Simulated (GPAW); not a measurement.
Planning a run of GPAW 26.7.0 on MgF2 (P4_2/mnm). The input:

```python
import json
import numpy as np
from gpaw.mpi import world
from gpaw.response.g0w0 import G0W0

gw = G0W0('full.gpw',
    filename='gw',
    kpts=[0],
    bands=(22, 26),
    ecut=70,
    nbands=86,
    integrate_gamma='WS',
    ppa=True)
gw.calculate()
res = {mode: {k: v for k, v in r.items() if k != 'sigma_eskwn'}
       for mode, r in gw.all_results.items()}

if world.rank == 0:
    with open('result.json', 'w') as f:
        json.dump(res, f, default=lambda x: x.tolist())
```

```sh
mpirun -n 8 gpaw python run.py
```

The stored states that it reads are on a 4×4×4 mesh. It takes space group P4_2/mnm (No. 136, tetragonal). Conventional cell: a = 4.625 Å, b = 4.625 Å, c = 3.052 Å, α = 90.00°, β = 90.00°, γ = 90.00°. Nearest to Mg lie 6 F at 1.98 to 2.00 Å. F has 3 Mg at 1.98 to 2.00 Å nearest. Farther neighbours and most contacts between anions are not listed.

Question: Estimate wall time and host memory on 8 MPI ranks of Arm Neoverse V1, shared host.

It took 57 s; on shared hardware allow 28 s to 1.9 min. Peak host memory was 2.5 GiB.

The screening grows as filled bands × empty bands × pairs of k points, times the square of the screening basis for the matrix.

[Paths, hosts, dates, memory and timing lines, banners, echoed tables and standing remarks are left out of the program output.]

[Logs are printed without paths, hosts, clocks, repeated set-up lines and the standing remarks that a program may print on its own settings, such as how far it seeks lower states.]

[Runs of the session that timed out or met a known fault of the program may be left out.]

[Hosts, paths, dates, database ids (printed as entryN), source tags and the programs' standing remarks are cut or masked in the printed files.]
